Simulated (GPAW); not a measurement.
# Al4C3 (R-3m): the C K absorption edge, part 2 of 4

What does one-electron theory with a core hole give for the C K edge of Al4C3 (R-3m)?

GPAW 26.7.0; X-ray absorption from dipole matrix elements to empty bands, plane-wave PAW LDA.

So far. Step 2 (Ground state of the crystal): The mesh shows a gap of 1.54 eV, so the hole is first treated in a charged cell, without the excited electron. Step 3 (Spectrum without a core hole, C atom 5): Main maxima below 24 eV (height): 4.2 eV (1.59), 5.7 eV (1.90), 7.5 eV (1.87) and 19.5 eV (1.38). A K edge sees empty p states on the absorber.

The database entry behind the starting cell is an old determination (1934), so it need not match the best structure at ambient conditions.

## 4. Spectrum without a core hole, C atom 6

This cheap baseline ignores the attraction of the hole: it shows the absorber's empty states as they are in the ground state. The data set with a hole of occupation 0 only carries the core orbital.

The absorber has 1 Al at 1.90 Å, 3 Al at 1.94 Å and 1 Al at 2.22 Å (distorted trigonal bipyramidal, site symmetry 3m).

xas.py reads:

```python
import numpy as np
from ase import Atoms
from ase.parallel import parprint, paropen
from gpaw import GPAW, PW, FermiDirac, Mixer, MixerDif, setup_paths
from gpaw.test import gen
setup_paths.insert(0, '.')
gen('C', name='nch1s', xcname='LDA', corehole=(1, 0, 0), write_xml=True)
from gpaw.mpi import world
world.barrier()

atoms = Atoms('Al4C3',
    cell=[[1.6645, 0.96099952, 8.32666667],
     [-1.6645, 0.96099952, 8.32666667],
     [0, -1.92199905, 8.32666667]],
    scaled_positions=[[0.707, 0.707, 0.707],
     [0.293, 0.293, 0.293],
     [0.872, 0.872, 0.872],
     [0.128, 0.128, 0.128],
     [0, 0, 0],
     [0.783, 0.783, 0.783],
     [0.217, 0.217, 0.217]],
    pbc=True)
atoms.calc = calc = GPAW(legacy_gpaw=True, mode=PW(430), xc='LDA', setups={5: 'nch1s'},
    kpts={'size': (9, 9, 9), 'gamma': True}, occupations=FermiDirac(0.02),
    charge=0, mixer=Mixer(0.1, 5, 50), maxiter=150,
    convergence={'density': 0.0001}, txt='scf.txt')
energy = atoms.get_potential_energy() + calc.get_reference_energy()
ef = calc.get_fermi_level()
out = dict(energy=energy, fermi=ef, forces=atoms.get_forces().tolist())
parprint(f'all-electron energy {energy:.4f} eV, Fermi level {ef:.4f} eV')
ev = np.array([[calc.get_eigenvalues(k, s) for k in range(len(calc.get_ibz_k_points()))] for s in range(calc.get_number_of_spins())])
out['homo'], out['lumo'], out['counts'] = ev[ev < ef].max(), ev[ev > ef].min(), sorted(set((ev < ef).sum((0, 2)).tolist()))
out['filled'] = (ev[:, 0] < ef).sum(1).tolist()

from ase.units import Ha
from gpaw.xas import dipole_matrix_elements
nb = int(calc.get_number_of_electrons() / 2) + 51
top, nb = nb, nb + 8 + nb // 12
nscf = calc.fixed_density(kpts={'size': (6, 6, 6), 'gamma': True}, nbands=nb,
    convergence={'bands': top, 'eigenstates': 1e-5}, maxiter=60, txt='nscf.txt')
cell = atoms.cell.array
ops = [cell.T @ U.T @ np.linalg.inv(cell.T) for U in nscf.wfs.kd.symmetry.op_scc]
filled = [12]  # bands filled in the ground state, by spin
E = np.arange(-25, 34, 0.1)
fwhm = np.interp(E, [4, 25], [0.9, 3.5])
Y, X, zero, highest = 0, 0, 1e9, 1e9
for spin in range(nscf.get_number_of_spins()):
    wfs = nscf.wfs
    A = dipole_matrix_elements(wfs.setups[5])
    eps = np.zeros((wfs.kd.nibzkpts, nb))
    d = np.zeros((3, A.shape[1], wfs.kd.nibzkpts, nb), complex)
    for kpt in wfs.kpt_u:
        if kpt.s == spin and 5 in kpt.P_ani:
            eps[kpt.k] = kpt.eps_n * Ha
            d[:, :, kpt.k] = (kpt.weight * wfs.nspins / 2) ** 0.5 * np.inner(A, kpt.P_ani[5])
    world.sum(eps)
    world.sum(d)
    T = np.einsum('amkn,bmkn->abkn', d, d.conj()).real
    T = sum(np.einsum('ai,ijkn,bj->abkn', R, T, R) for R in ops) / len(ops)
    empty = np.ones_like(eps, bool) & (np.arange(nb) >= filled[spin])
    zero, highest = min(zero, eps[empty].min()), min(highest, eps[:, top - 1].min())
    lines = [(eps, T, empty)] if spin == 0 else lines + [(eps, T, empty)]
for eps, T, empty in lines:
    f = np.einsum('aakn->akn', T).reshape(3, -1)
    x = eps.ravel() - zero
    w = np.interp(x, E, fwhm) / 2.35482
    g = np.exp(-0.5 * ((E[:, None] - x) / w) ** 2) / (w * (2 * np.pi) ** 0.5)
    Y = Y + (f * empty.ravel()) @ g.T
    X = X + (f * ~empty.ravel()) @ g.T
out.update(E=E.round(2).tolist(), xas=Y.tolist(), xes=X.tolist(), zero=zero, valid=highest - zero, nk=len(eps), nb=nb)
for i in range(0, len(E), 10):
    parprint(f'{E[i]:7.2f}', *(f'{v:10.3e}' for v in Y[:, i]))
import json
with paropen('out.json', 'w') as f:
    json.dump(out, f)
```

Run with:

```console
OMP_NUM_THREADS=1 mpirun -n 4 gpaw python xas.py
```

Numbers of over 12 decimals in the logs are rounded to 6 here.

The log of the run:

```text
Input parameters:
  convergence: {density: 0.0001}
  kpts: {gamma: True,
         size: (9, 9, 9)}
  maxiter: 150
  mixer: {backend: pulay,
          beta: 0.1,
          method: separate,
          nmaxold: 5,
          weight: 50}
  mode: {ecut: 430.0,
         name: pw}
  occupations: {fixmagmom: False,
                name: fermi-dirac,
                width: 0.02}
  setups: {5: nch1s}

Initialize ...

[...]
*p    :     0.801033
*d    :     0.000000
--------------------------------

Diagonalizing with gridspacing h=0.050

state   all-electron     PAW
-------------------------------
2s:      -0.501207    -0.501829
2p:      -0.198967    -0.199729
*d:                    0.045938
*f:                    0.074849
-------------------------------
all-electron energy -29417.9038 eV, Fermi level 7.5200 eV
[...]
32.00  2.066e-04  2.066e-04  1.155e-04
  33.00  2.114e-04  2.114e-04  1.034e-04
[key lines of the parts left out:]
Converged after 15 iterations.
Dipole moment: (-0.000000, -0.000000, -0.000000) |e|*Ang
Free energy:    -47.810987
Fermi level: 7.52000
```

Run time: 4.5 min. Hardware: 4 MPI ranks of Intel Xeon Platinum 8559C (Emerald Rapids), shared host; peak memory 0.47 GiB.

The C K spectrum, C atom 6, no core hole (energy from the lowest empty level; intensity scaled to a mean of 1 over the first 20 eV; polarised curves are means over the symmetry-equivalent atoms):

```
E (eV)  isotropic  ε ⊥ c  ε ∥ c
  -2.0       0.00   0.00   0.00
  -1.5       0.00   0.00   0.00
  -1.0       0.00   0.00   0.00
  -0.5       0.01   0.01   0.01
   0.0       0.03   0.02   0.05
   0.5       0.09   0.06   0.15
   1.0       0.25   0.16   0.43
   1.5       0.27   0.18   0.47
   2.0       0.41   0.32   0.57
   2.5       0.59   0.46   0.84
   3.0       0.71   0.53   1.05
   3.5       0.77   0.67   0.97
   4.0       0.87   0.85   0.92
   4.5       0.84   0.89   0.76
   5.0       0.84   0.93   0.67
   5.5       1.06   1.17   0.83
   6.0       1.21   1.34   0.94
   6.5       1.25   1.32   1.12
   7.0       1.56   1.49   1.70
   7.5       2.07   1.93   2.34
   8.0       2.32   2.21   2.55
   8.5       2.24   2.14   2.43
   9.0       2.04   1.91   2.31
   9.5       1.85   1.69   2.18
  10.0       1.65   1.53   1.90
  10.5       1.44   1.40   1.51
  11.0       1.22   1.28   1.11
  11.5       1.04   1.16   0.82
  12.0       0.92   1.05   0.64
  12.5       0.83   0.97   0.56
  13.0       0.79   0.92   0.53
  13.5       0.76   0.86   0.55
  14.0       0.71   0.78   0.57
  14.5       0.65   0.67   0.62
  15.0       0.61   0.58   0.68
  15.5       0.61   0.54   0.75
  16.0       0.65   0.57   0.82
  16.5       0.71   0.63   0.88
  17.0       0.78   0.70   0.94
  17.5       0.84   0.76   0.98
  18.0       0.89   0.83   1.00
  18.5       0.94   0.90   1.02
  19.0       1.00   0.97   1.05
  19.5       1.05   1.04   1.08
  20.0       1.09   1.09   1.11
  20.5       1.12   1.11   1.15
  21.0       1.14   1.11   1.21
  21.5       1.16   1.11   1.28
  22.0       1.19   1.11   1.35
  22.5       1.22   1.12   1.41
  23.0       1.25   1.14   1.45
  23.5       1.28   1.19   1.46
  24.0       1.31   1.25   1.44
  24.5       1.34   1.32   1.40
  25.0       1.37   1.38   1.34
  25.5       1.38   1.42   1.28
  26.0       1.37   1.44   1.22
  26.5       1.33   1.42   1.16
  27.0       1.27   1.36   1.10
  27.5       1.20   1.28   1.03
  28.0       1.11   1.19   0.95
  28.5       1.02   1.09   0.88
  29.0       0.94   1.00   0.81
```

Main maxima below 24 eV (height): 4.2 eV (0.89) and 8.1 eV (2.33). 

The same matrix elements for filled bands give the C K emission of C atom 6 (ground-state approximation; energy from the lowest empty level, largest value 1):

```
E (eV)  emission
-24.00      0.00
-23.25      0.00
-22.50      0.00
-21.75      0.00
-21.00      0.00
-20.25      0.00
-19.50      0.00
-18.75      0.00
-18.00      0.00
-17.25      0.00
-16.50      0.00
-15.75      0.00
-15.00      0.00
-14.25      0.00
-13.50      0.00
-12.75      0.01
-12.00      0.01
-11.25      0.01
-10.50      0.00
 -9.75      0.00
 -9.00      0.01
 -8.25      0.04
 -7.50      0.17
 -6.75      0.30
 -6.00      0.28
 -5.25      0.30
 -4.50      0.39
 -3.75      0.62
 -3.00      0.99
 -2.25      0.85
 -1.50      0.32
 -0.75      0.02
  0.00      0.00
  0.75      0.00
  1.50      0.00
  2.25      0.00
  3.00      0.00
```

Emission maxima: -2.8 eV (1.00).

## 5. Supercell without a hole, the energy reference

The photon energy needs a difference of total energies, so the cell and mesh of the coming hole run are first run without a hole.

scf.py reads:

```python
import numpy as np
from ase import Atoms
from ase.parallel import parprint, paropen
from gpaw import GPAW, PW, FermiDirac, Mixer, MixerDif, setup_paths
from gpaw.test import gen
setup_paths.insert(0, '.')
gen('C', name='nch1s', xcname='LDA', corehole=(1, 0, 0), write_xml=True)
from gpaw.mpi import world
world.barrier()

atoms = Atoms('Al16C12',
    cell=[[6.658, 0, 0],
     [3.329, -5.76599714, 0],
     [-3.329, 1.92199905, -8.32666667]],
    scaled_positions=[[0.293, 0.293, 0.879],
     [0.293, 0.793, 0.879],
     [0.793, 0.293, 0.879],
     [0.793, 0.793, 0.879],
     [0.707, 0.707, 0.121],
     [0.707, 0.207, 0.121],
     [0.207, 0.707, 0.121],
     [0.207, 0.207, 0.121],
     [0.128, 0.128, 0.384],
     [0.128, 0.628, 0.384],
     [0.628, 0.128, 0.384],
     [0.628, 0.628, 0.384],
     [0.872, 0.872, 0.616],
     [0.872, 0.372, 0.616],
     [0.372, 0.872, 0.616],
     [0.372, 0.372, 0.616],
     [0, 0, 0],
     [0, 0.5, 0],
     [0.5, 0, 0],
     [0.5, 0.5, 0],
     [0.217, 0.217, 0.651],
     [0.217, 0.717, 0.651],
     [0.717, 0.217, 0.651],
     [0.717, 0.717, 0.651],
     [0.783, 0.783, 0.349],
     [0.783, 0.283, 0.349],
     [0.283, 0.783, 0.349],
     [0.283, 0.283, 0.349]],
    pbc=True)
atoms.calc = calc = GPAW(legacy_gpaw=True, mode=PW(430), xc='LDA', setups={16: 'nch1s'},
    kpts={'size': (3, 3, 3), 'gamma': True}, occupations=FermiDirac(0.02),
    charge=0, mixer=Mixer(0.1, 5, 50), maxiter=150,
    convergence={'density': 0.0001}, txt='scf.txt')
energy = atoms.get_potential_energy() + calc.get_reference_energy()
ef = calc.get_fermi_level()
out = dict(energy=energy, fermi=ef, forces=atoms.get_forces().tolist())
parprint(f'all-electron energy {energy:.4f} eV, Fermi level {ef:.4f} eV')
ev = np.array([[calc.get_eigenvalues(k, s) for k in range(len(calc.get_ibz_k_points()))] for s in range(calc.get_number_of_spins())])
out['homo'], out['lumo'], out['counts'] = ev[ev < ef].max(), ev[ev > ef].min(), sorted(set((ev < ef).sum((0, 2)).tolist()))
out['filled'] = (ev[:, 0] < ef).sum(1).tolist()
import json
with paropen('out.json', 'w') as f:
    json.dump(out, f)
```

Run with:

```console
OMP_NUM_THREADS=1 mpirun -n 4 gpaw python scf.py
```

The log of the run:

```text
Input parameters:
  convergence: {density: 0.0001}
  kpts: {gamma: True,
         size: (3, 3, 3)}
  maxiter: 150
  mixer: {backend: pulay,
          beta: 0.1,
          method: separate,
          nmaxold: 5,
          weight: 50}
  mode: {ecut: 430.0,
         name: pw}
  occupations: {fixmagmom: False,
                name: fermi-dirac,
                width: 0.02}
  setups: {16: nch1s}

Initialize ...

[...]
<dir> UserWarning: Initial realspace grid (32,32,45) inconsistent with symmetries.
  warnings.warn(
<dir> UserWarning: Using symmetrized grid: (45,45,45).

  warnings.warn('Using symmetrized grid: ({},{},{}).\n'.format(*N_c))
<dir> UserWarning: Initial realspace grid (32,32,45) inconsistent with symmetries.
  warnings.warn(
<dir> UserWarning: Using symmetrized grid: (45,45,45).

  warnings.warn('Using symmetrized grid: ({},{},{}).\n'.format(*N_c))
all-electron energy -117671.5633 eV, Fermi level 7.8143 eV
[key lines of the parts left out:]
Converged after 18 iterations.
Dipole moment: (-0.000000, -0.000000, 0.000000) |e|*Ang
Free energy:   -191.191899
Fermi level: 7.81426
```

It took 83 s on 4 MPI ranks; peak memory 0.35 GiB; 5.5 min of CPU time.

Reference energy: -117671.563 eV with the cores included.

(Continued in part 3 of 4.)

[Banner, clock and machine lines of the logs are left out without a mark of their own.]

[Logs are printed without paths, hosts, clocks, repeated set-up lines and the standing remarks that a program may print on its own settings, such as how far it seeks lower states.]

[Hosts, paths, dates, database ids (printed as entryN), source tags and the programs' standing remarks are cut or masked in the printed files.]

[Lists of maxima count a maximum above −3 eV only where it reaches 4 % of the highest in the window and stands out from its surroundings by 2 % of it (1.5 % where it reaches 55 %); shoulders and weaker maxima are passed over, and of the rest the first, up to two pre-edge ones and the few strongest are named.]
